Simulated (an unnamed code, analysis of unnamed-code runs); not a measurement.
## C (Fd-3m): SiV (split vacancy), q = 0

Aim: the structure, spin and electronic states of SiV (split vacancy) in C (Fd-3m) with charge 0. The model is a cell of 64 host atoms with 2 C taken out and 1 Si put in.

Calculated with the unnamed code; plane-wave PAW DFT, HSE06; relaxation and single points of a defect supercell.

In doubt: a hybrid run on one k-point, which bears on gaps, levels and energies.

## Step 1: The starting structure

The cell holds 63 atoms: 62 C and 1 Si. Its edges and angles: a = 7.143 Å, b = 7.143 Å, c = 7.143 Å, α = 90.0°, β = 90.0°, γ = 90.0°. It derives from C (space group Fd-3m). Nearest the centre at fractional (0.438, 0.438, 0.562): Si63 at 0.00 Å, C22 at 1.95 Å, C37 at 1.95 Å, C59 at 1.95 Å, C12 at 1.95 Å, C41 at 1.95 Å, C26 at 1.95 Å, C7 at 2.64 Å.

Coordinates:

```xyz
63
Lattice="7.1431 0.0000 0.0000 0.0000 7.1431 0.0000 0.0000 0.0000 7.1431" Properties=species:S:1:pos:R:3 pbc="T T T"
C     0.0000    0.0000    0.0000
C     0.0000    1.7858    1.7858
C     1.7858    0.0000    1.7858
C     1.7858    1.7858    0.0000
C     0.8929    0.8929    0.8929
C     0.8929    2.6787    2.6787
C     2.6787    0.8929    2.6787
C     2.6787    2.6787    0.8929
C     0.0000    0.0000    3.5716
C     0.0000    1.7858    5.3573
C     1.7858    0.0000    5.3573
C     1.7858    1.7858    3.5716
C     0.8929    0.8929    4.4645
C     0.8929    2.6787    6.2502
C     2.6787    0.8929    6.2502
C     0.0000    3.5716    0.0000
C     0.0000    5.3573    1.7858
C     1.7858    3.5716    1.7858
C     1.7858    5.3573    0.0000
C     0.8929    4.4645    0.8929
C     0.8929    6.2502    2.6787
C     2.6787    4.4645    2.6787
C     2.6787    6.2502    0.8929
C     0.0000    3.5716    3.5716
C     0.0000    5.3573    5.3573
C     1.7858    3.5716    5.3573
C     1.7858    5.3573    3.5716
C     0.8929    4.4645    4.4645
C     0.8929    6.2502    6.2502
C     2.6787    4.4645    6.2502
C     2.6787    6.2502    4.4645
C     3.5716    0.0000    0.0000
C     3.5716    1.7858    1.7858
C     5.3573    0.0000    1.7858
C     5.3573    1.7858    0.0000
C     4.4645    0.8929    0.8929
C     4.4645    2.6787    2.6787
C     6.2502    0.8929    2.6787
C     6.2502    2.6787    0.8929
C     3.5716    0.0000    3.5716
C     3.5716    1.7858    5.3573
C     5.3573    0.0000    5.3573
C     5.3573    1.7858    3.5716
C     4.4645    0.8929    4.4645
C     4.4645    2.6787    6.2502
C     6.2502    0.8929    6.2502
C     6.2502    2.6787    4.4645
C     3.5716    3.5716    0.0000
C     3.5716    5.3573    1.7858
C     5.3573    3.5716    1.7858
C     5.3573    5.3573    0.0000
C     4.4645    4.4645    0.8929
C     4.4645    6.2502    2.6787
C     6.2502    4.4645    2.6787
C     6.2502    6.2502    0.8929
C     3.5716    5.3573    5.3573
C     5.3573    3.5716    5.3573
C     5.3573    5.3573    3.5716
C     4.4645    4.4645    4.4645
C     4.4645    6.2502    6.2502
C     6.2502    4.4645    6.2502
C     6.2502    6.2502    4.4645
Si    3.1251    3.1251    4.0180
```

Screening for the image-charge correction: ε∞ = 5.85, ε0 = 5.85, from a response run on this crystal (DFPT, PBE) at that run's own cell.

The cell's shortest repeat is 7.1 Å.

Spin is on, and the cell's moment is fixed at 2 μB.

## Step 2: Relaxation, HSE06

Each atom starts 0.05 Å or so off its site in a random direction: a symmetric start keeps its symmetry, and would miss off-centre moves and Jahn–Teller distortions. Forces are taken at the zone centre alone. The moment is locked at 2 μB to get this spin state; other moments, where tried, are runs of their own.

Input file q0_M2.relax_smeared/input.yaml:

```yaml
crystal:
  lattice:
    - [3.57156236, 0.0, 0.0]
    - [0.0, 3.57156236, 0.0]
    - [0.0, 0.0, 3.57156236]
  atoms:
    - { symbol: C, position: [0.0, 0.0, 0.0] }
    - { symbol: C, position: [0.0, 0.5, 0.5] }
    - { symbol: C, position: [0.5, 0.0, 0.5] }
    - { symbol: C, position: [0.5, 0.5, 0.0] }
    - { symbol: C, position: [0.25, 0.25, 0.25] }
    - { symbol: C, position: [0.25, 0.75, 0.75] }
    - { symbol: C, position: [0.75, 0.25, 0.75] }
    - { symbol: C, position: [0.75, 0.75, 0.25] }
  supercell: [2, 2, 2]
  defects:
    - { vacancy: 56 }
    - { vacancy: 15 }
    - { interstitial: { symbol: Si, position: [0.4375, 0.4375, 0.5625] } }
basis:
  ecutwfc: 420
  xc_grid: 2
hamiltonian:
  xc: hse06
kpoints:
  mp_grid: { grid: [1, 1, 1] }
magnetization:
  spin_polarized: true
  initial_magnetization: 2
  spin_locking: { lock_magnetization: hard }
scf:
  occupations: { method: fermi_dirac, width: 0.01 }
  max_iter: 100
output:
  forces: true
  charged_corrections:
    epsilon: 5.85
    static_epsilon: 5.85
    defect_position: [0.4375, 0.4375, 0.5625]
relax:
  f_tol: 0.01
  max_steps: 80
  random_displacement: { amplitude: 0.05, seed: 7 }
checkpoint:
  write: "../q0_M2.relax_smeared.run"
  compress: false
  write_wavefunctions: true
  write_every: 100000
```

Run with:

```bash
$ dft run input.yaml --threads 4 --pin off --max-ram 11304MiB --backend cpu --events-out ev --progress --plain --runs-dir out
```

Numbers of over 12 decimals in the logs are rounded to 6 here.

Log:

```text
[... repeated set-up lines and file paths are left out, and long positions are rounded to six places ...]
exact exchange: scf.exx.singularity resolves to wigner_seitz, which cuts the screened interaction at the faces of the exchange supercell's Wigner-Seitz cell, so that each pair interacts once, at the shortest of its separations (the periodic images that this [...]
Engine: dft, aarch64-unknown-linux-gnu
Pseudopotentials: kind: paw
Pseudopotential: C, paw, valence charge 4, recommended cutoff 420 eV (normal), C.paw
Pseudopotential: Si, paw, valence charge 4, recommended cutoff 420 eV (normal), Si.paw
Functional definition: HSE06
  parameter a = 0.25
  parameter omega = 0.11/bohr
  exchange = pbe_x - a*pbe_x_sr(omega) + a*exact_x_sr(omega)
  correlation = pbe_c
Crystal: 63 atoms, lattice volume = 364.472 Å³
Basis set: ecut = 420 eV, 7123 PW (Γ), exchange–correlation on 96×96×96 points (8 copies of the dense FFT grid, shifted against one another)
Bands: 190, of which v1, the nominal top of the filled ones, is band 126 counted from 1 (125 counted from 0)
Symmetry: 1 space group operations
k-points: 1
Non-local potential: C, projectors of the file, l = 0: 2, l = 1: 2, l = 2: 1
Non-local potential: Si, projectors of the file, l = 0: 2, l = 1: 2, l = 2: 2
PAW form: soft (Blöchl's): semilocal exchange-correlation on the pseudo side does not see the compensation charge
PAW frozen core: C, regenerated for the run's functional, and the local potential with it (the file was generated under x = pbe(κ = 0.804, μ = 0.219515), c = pbe(β = 0.066725))
PAW frozen core: Si, regenerated for the run's functional, and the local potential with it (the file was generated under x = pbe(κ = 0.804, μ = 0.219515), c = pbe(β = 0.066725))
PAW one-centre angular grid: C, 110 points (default); XC on 64 Gauss nodes
PAW one-centre angular grid: Si, 110 points (default); XC on 64 Gauss nodes
Initial density: superposition of atomic densities (chi_scale 0.1, normalization cell, long waves kept (reshape's long-wave potential 0.15 eV rms))
Starting moments: Σ|m| = 2 μB on 63 of 63 sites
Initial wavefunctions: pseudopotential atomic-orbital guess
Functional: x = pbe(κ = 0.804, μ = 0.219515), c = pbe(β = 0.066725), warm-up for x = pbe(κ = 0.804, μ = 0.219515) + 0.25 (exact − pbe) at short range (hse, ω = 0.207870 Å⁻¹), c = pbe(β = 0.066725); [...]
iter 1 solved again at ethr=2.18e-2 eV; its pass at ethr=1.00e-1 eV (dr2=5.50e1 eV) is discarded
SCF iter   1: F=—  HF=-16187.784929 eV  |F-HF|=—  |Δ(HF+E_count)|=         —  Δρ=7.24e-2 (↑7.24e-2 ↓6.87e-2)  dr2=5.50e1  dr2_m=9.76e-2  M=2.000 μB ∫|m|=2.001 μB  β_m=0.30  ethr=2.18e-2  ⟨swp⟩=3.0  Hψ=2146  notcnv=0
preconditioner: auto → none  [insulator: Δε(μ)=0.788 eV  Ē_g=16.873 eV  σ=0.010 eV  W_gap=1.00  n_scr=92 (ndim 8)  ℏωp=30.9 eV  f_vac=0.000  D(μ)=0.00/eV (n_scr^D=0)]
SCF iter   2: F=—  HF=-16175.962597 eV  |F-HF|=—  |Δ(HF+E_count)|=    1.18e1  Δρ=4.56e-2 (↑4.56e-2 ↓4.44e-2)  dr2=2.01e1  dr2_m=1.32e-1  M=2.000 μB ∫|m|=2.010 μB  β_m=0.49  ethr=2.18e-2  ⟨swp⟩=5.0  Hψ=823  notcnv=0  defer=2
SCF iter   3: F=—  HF=-16174.159882 eV  |F-HF|=—  |Δ(HF+E_count)|=    1.80e0  Δρ=1.95e-2 (↑1.68e-2 ↓1.95e-2)  dr2=1.81e1  dr2_m=2.94e-2  M=2.000 μB ∫|m|=2.059 μB  β_m=0.38  ethr=7.96e-3  ⟨swp⟩=7.0  Hψ=1155  notcnv=0
iter 4 solved again at ethr=6.63e-5 eV; its pass at ethr=7.18e-3 eV (dr2=1.67e-1 eV) is discarded
SCF iter   4: F=—  HF=-16170.783451 eV  |F-HF|=—  |Δ(HF+E_count)|=    3.38e0  Δρ=4.83e-3 (↑4.47e-3 ↓4.83e-3)  dr2=1.74e-1  dr2_m=7.11e-3  M=2.000 μB ∫|m|=2.070 μB  β_m=0.44  ethr=6.63e-5  ⟨swp⟩=6.0  Hψ=2039  notcnv=0
SCF iter   5: F=—  HF=-16170.808952 eV  |F-HF|=—  |Δ(HF+E_count)|=   2.55e-2  Δρ=2.13e-3 (↑1.91e-3 ↓2.13e-3)  dr2=3.10e-2  dr2_m=1.92e-3  M=2.000 μB ∫|m|=2.087 μB  β_m=0.45  ethr=6.63e-5  ⟨swp⟩=7.0  Hψ=1119  notcnv=0
SCF iter   6: F=—  HF=-16170.815529 eV  |F-HF|=—  |Δ(HF+E_count)|=   6.58e-3  Δρ=7.88e-4 (↑7.15e-4 ↓7.88e-4)  dr2=8.01e-3  dr2_m=5.28e-4  M=2.000 μB ∫|m|=2.101 μB  β_m=0.44  ethr=1.23e-5  ⟨swp⟩=7.0  Hψ=1133  notcnv=0  defer=1
SCF iter   7: F=—  HF=-16170.816026 eV  |F-HF|=—  |Δ(HF+E_count)|=   4.97e-4  Δρ=4.05e-4 (↑3.52e-4 ↓4.05e-4)  dr2=3.26e-3  dr2_m=2.13e-4  M=2.000 μB ∫|m|=2.108 μB  β_m=0.37  ethr=3.18e-6  ⟨swp⟩=6.0  Hψ=1092  notcnv=0
SCF iter   8: F=—  HF=-16170.815670 eV  |F-HF|=—  |Δ(HF+E_count)|=   3.56e-4  Δρ=1.91e-4 (↑1.86e-4 ↓1.91e-4)  dr2=6.09e-5  dr2_m=1.01e-4  M=2.000 μB ∫|m|=2.111 μB  β_m=0.46  ethr=1.29e-6  ⟨swp⟩=4.0  Hψ=736  notcnv=0
SCF iter   9: F=—  HF=-16170.815791 eV  |F-HF|=—  |Δ(HF+E_count)|=   1.21e-4  Δρ=1.16e-4 (↑9.89e-5 ↓1.16e-4)  dr2=5.86e-5  dr2_m=3.31e-5  M=2.000 μB ∫|m|=2.114 μB  β_m=0.47  ethr=2.42e-8  ⟨swp⟩=4.0  Hψ=979  notcnv=0
SCF iter  10: F=—  HF=-16170.815818 eV  |F-HF|=—  |Δ(HF+E_count)|=   2.64e-5  Δρ=5.67e-5 (↑5.27e-5 ↓5.67e-5)  dr2=1.96e-5  dr2_m=8.33e-6  M=2.000 μB ∫|m|=2.116 μB  β_m=0.45  ethr=2.33e-8  ⟨swp⟩=4.0  Hψ=761  notcnv=0
SCF iter  11: F=—  HF=-16170.815824 eV  |F-HF|=—  |Δ(HF+E_count)|=   5.93e-6  Δρ=2.05e-5 (↑1.97e-5 ↓2.05e-5)  dr2=9.72e-7  dr2_m=1.12e-6  M=2.000 μB ∫|m|=2.118 μB  β_m=0.48  ethr=7.77e-9  ⟨swp⟩=4.0  Hψ=745  notcnv=0
SCF iter  12: F=—  HF=-16170.815825 eV  |F-HF|=—  |Δ(HF+E_count)|=   1.33e-6  Δρ=9.53e-6 (↑7.90e-6 ↓9.53e-6)  dr2=4.21e-7  dr2_m=1.77e-7  M=2.000 μB ∫|m|=2.118 μB  β_m=0.49  ethr=3.86e-10  ⟨swp⟩=4.0  Hψ=882  notcnv=0
SCF iter  13: F=—  HF=-16170.815825 eV  |F-HF|=—  |Δ(HF+E_count)|=   2.41e-7  Δρ=4.11e-6 (↑3.88e-6 ↓4.11e-6)  dr2=1.50e-7  dr2_m=2.76e-8  M=2.000 μB ∫|m|=2.118 μB  β_m=0.47  ethr=1.67e-10  ⟨swp⟩=4.0  Hψ=786  notcnv=0
SCF iter  14: F=-16170.815825 eV  HF=-16170.815825 eV  |F-HF|=2.33e-9  |Δ(HF+E_count)|=   3.09e-8  Δρ=2.16e-6 (↑2.16e-6 ↓2.16e-6)  dr2=2.84e-8  dr2_m=9.00e-9  M=2.000 μB ∫|m|=2.118 μB  ethr=5.96e-11  ⟨swp⟩=3.0  Hψ=716  notcnv=0
SCF 1 converged in 14 iterations: F = -16170.815825 eV  dr2 = 2.84e-8
  greatest PAW one-centre occupation: 0.657 electrons in one spin orbital (limit 2), on the C atom at site 36 (counted from 0), in its partial waves of l = 0
Initial density: handed on by an earlier stage of this run
Starting moments: Σ|m| = 2 μB on 63 of 63 sites; this step starts from the density that it was given
Initial wavefunctions: those handed on with the density
Functional: x = pbe(κ = 0.804, μ = 0.219515) + 0.25 (exact − pbe) at short range (hse, ω = 0.207870 Å⁻¹), c = pbe(β = 0.066725); HSE06 as pw.x's `hse` composes it (authors' and Libxc's form: `xc: wpbeh`)
[...]
[... the SCF cycles and remarks between the steps are left out from here to the last step ...]
relax step   2: F+E_penalty+E_count = -16179.39842144 eV  Δ(F+E_penalty+E_count) = -4.316e0 eV  max|allowed force component| = 1.963e0 eV/Å  Δτ_max = 0.1542 Å  (9 SCF iters, dr2 threshold 1.00e-4 eV, accepted)
relax step   3: F+E_penalty+E_count = -16180.25428713 eV  Δ(F+E_penalty+E_count) = -8.559e-1 eV  max|allowed force component| = 2.126e-1 eV/Å  Δτ_max = 0.0560 Å  (9 SCF iters, dr2 threshold 1.00e-4 eV, accepted)
relax step   4: F+E_penalty+E_count = -16180.26151037 eV  Δ(F+E_penalty+E_count) = -7.223e-3 eV  max|allowed force component| = 3.122e-2 eV/Å  Δτ_max = 0.0093 Å  (8 SCF iters, dr2 threshold 2.83e-6 eV, accepted)
iter 1 solved again at ethr=2.97e-7 eV; its pass at ethr=1.00e-1 eV (dr2=7.47e-4 eV) is discarded
SCF iter   1: F=—  HF=-16180.261453 eV  |F-HF|=—  |Δ(HF+E_count)|=         —  Δρ=8.53e-5 (↑8.29e-5 ↓8.53e-5)  dr2=8.99e-5  dr2_m=2.45e-6  M=2.000 μB ∫|m|=2.224 μB  β_m=0.30  ethr=2.97e-7  ⟨swp⟩=7.0  Hψ=1793  notcnv=0
SCF iter   2: F=—  HF=-16180.261805 eV  |F-HF|=—  |Δ(HF+E_count)|=   3.51e-4  Δρ=8.71e-5 (↑8.13e-5 ↓8.71e-5)  dr2=9.70e-5  dr2_m=2.65e-6  M=2.000 μB ∫|m|=2.224 μB  β_m=0.37  ethr=1.89e-8  ⟨swp⟩=5.0  Hψ=927  notcnv=0
SCF iter   3: F=—  HF=-16180.261784 eV  |F-HF|=—  |Δ(HF+E_count)|=   2.05e-5  Δρ=4.41e-5 (↑4.33e-5 ↓4.41e-5)  dr2=1.42e-5  dr2_m=1.22e-6  M=2.000 μB ∫|m|=2.224 μB  β_m=0.39  ethr=1.89e-8  ⟨swp⟩=5.0  Hψ=737  notcnv=0
SCF iter   4: F=—  HF=-16180.261781 eV  |F-HF|=—  |Δ(HF+E_count)|=   3.07e-6  Δρ=2.29e-5 (↑2.29e-5 ↓2.27e-5)  dr2=3.29e-6  dr2_m=4.98e-7  M=2.000 μB ∫|m|=2.224 μB  β_m=0.51  ethr=5.42e-9  ⟨swp⟩=5.0  Hψ=674  notcnv=0
SCF iter   5: F=—  HF=-16180.261781 eV  |F-HF|=—  |Δ(HF+E_count)|=   3.41e-7  Δρ=7.76e-6 (↑7.18e-6 ↓7.76e-6)  dr2=3.62e-7  dr2_m=8.40e-8  M=2.000 μB ∫|m|=2.224 μB  β_m=0.52  ethr=1.29e-9  ⟨swp⟩=5.0  Hψ=756  notcnv=0
SCF iter   6: F=-16180.261781 eV  HF=-16180.261781 eV  |F-HF|=1.43e-8  |Δ(HF+E_count)|=   3.56e-8  Δρ=3.49e-6 (↑3.13e-6 ↓3.49e-6)  dr2=4.48e-8  dr2_m=2.37e-8  M=2.000 μB ∫|m|=2.224 μB  ethr=1.37e-10  ⟨swp⟩=5.0  Hψ=712  notcnv=0
SCF 10 converged in 6 iterations: F = -16180.261781 eV  dr2 = 4.48e-8
  Residual-converged pass: ⟨swp⟩=2.0  Hψ=628  notcnv=0  max |occ|·‖R‖ = 5.2e-6 eV (tolerance 6.7e-6 eV)  dr2=4.58e-8  dr2_m=2.40e-8  dr2_onsite=2.02e-9  max |Δocc| = 0.0e0
hybrid outer 1: dexx = +3.730e-4 eV, tail = 2.29e-7 eV
SCF iter   1: F=—  HF=-16180.261779 eV  |F-HF|=—  |Δ(HF+E_count)|=         —  Δρ=3.83e-6 (↑3.29e-6 ↓3.83e-6)  dr2=6.65e-8  dr2_m=2.77e-8  M=2.000 μB ∫|m|=2.224 μB  β_m=0.30  ethr=4.55e-10  ⟨swp⟩=9.5  Hψ=1258  notcnv=0
SCF iter   2: F=-16180.261779 eV  HF=-16180.261779 eV  |F-HF|=5.13e-9  |Δ(HF+E_count)|=   5.75e-9  Δρ=2.62e-6 (↑2.40e-6 ↓2.62e-6)  dr2=1.15e-8  dr2_m=1.61e-8  M=2.000 μB ∫|m|=2.224 μB  ethr=2.63e-11  ⟨swp⟩=5.0  Hψ=674  notcnv=0
SCF 11 converged in 2 iterations: F = -16180.261779 eV  dr2 = 1.15e-8
  Residual-converged pass: ⟨swp⟩=2.0  Hψ=594  notcnv=0  max |occ|·‖R‖ = 4.4e-6 eV (tolerance 5.3e-6 eV)  dr2=1.14e-8  dr2_m=1.61e-8  dr2_onsite=1.17e-9  max |Δocc| = 0.0e0
hybrid outer 2: dexx = +2.695e-9 eV, tail = 5.74e-8 eV, Δε = 2.08e-5 eV (about 2.72e-5 eV left of the loop's levels), ΔF = 4.00e-4 eV/Å (tail 6.18e-4)
the filled states extend beyond the cell (their overlap across the Brillouin zone is 0.234, against 0 in a metal and nearly 1 for localised states). With one k-point a hybrid's gap, moments and forces can then be wrong. [...]
this state was not tested for a lower state beside it, because the functional holds exact exchange (a hybrid, or Hartree-Fock), whose exchange loop this test does not read (fock_operator); [...]
relax step   5: F+E_penalty+E_count = -16180.26177923 eV  Δ(F+E_penalty+E_count) = -2.689e-4 eV  max|allowed force component| = 1.809e-3 eV/Å  Δτ_max = 0.0015 Å  (8 SCF iters, accepted)
hybrid SCF converged: 2 outer / 8 inner (+0 warm-up), last move |dexx| = 2.69e-9 eV, tail = 5.74e-8 eV
Magnetization: 2.0000 μB (127.0000 up, 125.0000 down)
Absolute magnetization: 2.2299 μB (∫|ρ↑−ρ↓|, with the PAW one-centre terms)
Spin contamination: 0.0092 ħ² per cell (⟨S²⟩ above its minimum at these occupations)
Per-site moments (μB) at R_I (Å): [(0.00604772, 0.635152), (0.016229, 0.631540), (0.016228, 0.631537), [... 60 left out ...]
Free energy (F): -16180.261779 eV
Harris-Foulkes:  -16180.261779 eV  (|F-HF|=5.13e-9)
Internal energy: -16180.261779 eV  (E = F + TS)
E sigma→0 (E₀):  -16180.261779 eV
Fermi energy:    13.969116 (↑ 15.822774, ↓ 13.362591) eV
--- Per-component energies (eV) ---
  E_band       = 730.020211
  E_kinetic    = 5767.811150
  E_local      = -3951.006682  (includes V_loc(G=0)·N_el)
  E_nonlocal   = 1643.776529
  E_hartree    = 921.115415
  E_xc         = -2492.321344
  E_vxc        = -3045.352358  (∫ρ·V_xc dr)
  E_exx        = -573.170711  (= α·E_x^exact, valence–valence)
  E_paw        = -6676.193879  (= ΣΔE_a)
  E_vpaw       = -381.098062  (= ΣTr[D̂ρ^β])
  E_aug_tail   = 0.000538  (compensation charges beyond the density's cutoff)
  E_ewald      = -10819.146148
  E_core_change = -1.126648  (= ΣΔE_core)
  E_smearing   = -0.000000  (= −TS)
  E_closure    = 0.000000  (closes the sum)
  Σ components = -16180.261779   (vs F -16180.261779, Δ=1.82e-12)
--- Forces (eV/Å), atoms counted from 1 ---
  atom   1  C     -0.00044095    -0.00035399     0.00051542
  atom   2  C     -0.00034748     0.00120553    -0.00045280
  [... 4 atoms left out ...]
  atom   7  C     -0.00012671    -0.00015767    -0.00014789
  [... 4 atoms left out ...]
  atom  12  C      0.00036017    -0.00036617    -0.00005070
  [... 9 atoms left out ...]
  atom  22  C     -0.00010098     0.00063134    -0.00015965
  [... 3 atoms left out ...]
  atom  26  C     -0.00075230    -0.00043731     0.00065728
  [... 1 atom left out ...]
  atom  28  C      0.00017363    -0.00041834    -0.00012234
  [... 8 atoms left out ...]
  atom  37  C     -0.00030523     0.00039053     0.00060439
  [... 3 atoms left out ...]
  atom  41  C     -0.00091744     0.00024689    -0.00063126
  [... 1 atom left out ...]
  atom  43  C      0.00153298    -0.00063026    -0.00086724
  [... 15 atoms left out ...]
  atom  59  C      0.00031446    -0.00009010     0.00046523
  [... 3 atoms left out ...]
  atom  63  Si     0.00071282    -0.00029265    -0.00087094
  max |Σ_I F_I| component: 6.87e-5 eV/Å
--- Band table (eV) ---
  k-point 0 ↑: bands = ["-10.8488", "-8.5530", "-8.5530", "-8.4677", [... 164 left out ...] "23.9304", "24.1232", "24.1233", "24.2293"]
  k-point 0 ↓: bands = ["-10.8039", "-8.4913", "-8.4913", "-8.4298", [... 164 left out ...] "23.9708", "24.1799", "24.1800", "24.2583"]
  guard bands above this table: 18 of the run's 190 bands. The solve was not asked for them (output.publish_guard_bands: true or output.eigenvalues: true publishes all)
--- Relaxed structure (5 steps of the walk, 5 accepted, 0 SCFs on fresh bases) ---
  F+E_penalty+E_count = -16180.26177923 eV   max|allowed force component| = 1.809e-3 eV/Å
  atoms:
    - { symbol: C, position: [0.001181, -0.000280, -0.000759] }
    - { symbol: C, position: [-0.001070, 0.247798, 0.247199] }
    [... 4 atoms left out ...]
    - { symbol: C, position: [0.375020, 0.120968, 0.369736] }
    [... 4 atoms left out ...]
    - { symbol: C, position: [0.248394, 0.246940, 0.484592] }
    [... 9 atoms left out ...]
    - { symbol: C, position: [0.360360, 0.626333, 0.372631] }
    [... 3 atoms left out ...]
    - { symbol: C, position: [0.248402, 0.514374, 0.752022] }
    [... 1 atom left out ...]
    - { symbol: C, position: [0.122423, 0.629232, 0.625401] }
    [... 8 atoms left out ...]
    - { symbol: C, position: [0.627794, 0.358902, 0.372627] }
    [... 3 atoms left out ...]
    - { symbol: C, position: [0.515832, 0.246937, 0.752030] }
    [... 1 atom left out ...]
    - { symbol: C, position: [0.753760, 0.244047, 0.499257] }
    [... 15 atoms left out ...]
    - { symbol: C, position: [0.627792, 0.626337, 0.640060] }
    [... 3 atoms left out ...]
    - { symbol: Si, position: [0.438084, 0.436634, 0.562342] }
```

The job ended after 3 min (4 threads of Arm Neoverse V1, shared host; peak memory 1 GiB; 11 min of CPU time).

Relaxation path:

| step | energy less that of the first step (eV) | largest force component (eV/Å) |
| --- | --- | --- |
| 1 | 0.0000 | 4.7627 |
| 2 | -4.3164 | 1.9627 |
| 3 | -5.1723 | 0.2126 |
| 4 | -5.1795 | 0.0312 |
| 5 | -5.1798 | 0.0018 |

The atoms that moved most (Å, from the sites as typed, ahead of the random displacement, the mean shift of all atoms taken out):

| atom | dx | dy | dz | length |
| --- | --- | --- | --- | --- |
| C41 | 0.109 | -0.016 | 0.016 | 0.111 |
| C37 | 0.016 | -0.109 | -0.016 | 0.111 |
| C26 | -0.016 | 0.109 | 0.016 | 0.111 |
| C12 | -0.016 | -0.016 | -0.109 | 0.111 |
| C22 | -0.109 | 0.016 | -0.016 | 0.111 |
| C59 | 0.016 | 0.016 | 0.109 | 0.111 |
| C49 | -0.024 | -0.031 | 0.031 | 0.050 |
| C14 | 0.031 | 0.024 | -0.031 | 0.050 |

The largest force component ends at 0.0018 eV/Å, within the tolerance of 0.01 eV/Å. The energy fell by 5.18 eV, counted from the randomly displaced start.

Neighbours of the ideal centre at the end:

| atom | distance (Å) |
| --- | --- |
| Si63 | 0.008 |
| C26 | 1.990 |
| C22 | 1.991 |
| C59 | 1.994 |
| C12 | 1.997 |
| C41 | 2.000 |
| C37 | 2.001 |
| C27 | 2.672 |
| C28 | 2.673 |
| C56 | 2.674 |
| C30 | 2.675 |
| C18 | 2.677 |
| C6 | 2.678 |
| C57 | 2.681 |
| C45 | 2.682 |
| C33 | 2.684 |

Neighbours of the added atoms: Si63: C26 1.99, C41 2.00, C12 2.00 Å.

[end of part 1 of 2]

[Logs are printed without paths, hosts, clocks, repeated set-up lines and the standing remarks that a program may print on its own settings, such as how far it seeks lower states.]

[Hosts, paths, dates, database ids (printed as entryN), source tags and the programs' standing remarks are cut or masked in the printed files.]

[A defect's name tells the site on which it was built; relaxed atoms can leave that site.]

[For some hosts the program warned that the k-mesh of the response run may be too coarse for force constants and the static dielectric constant; such warnings are not shown here.]
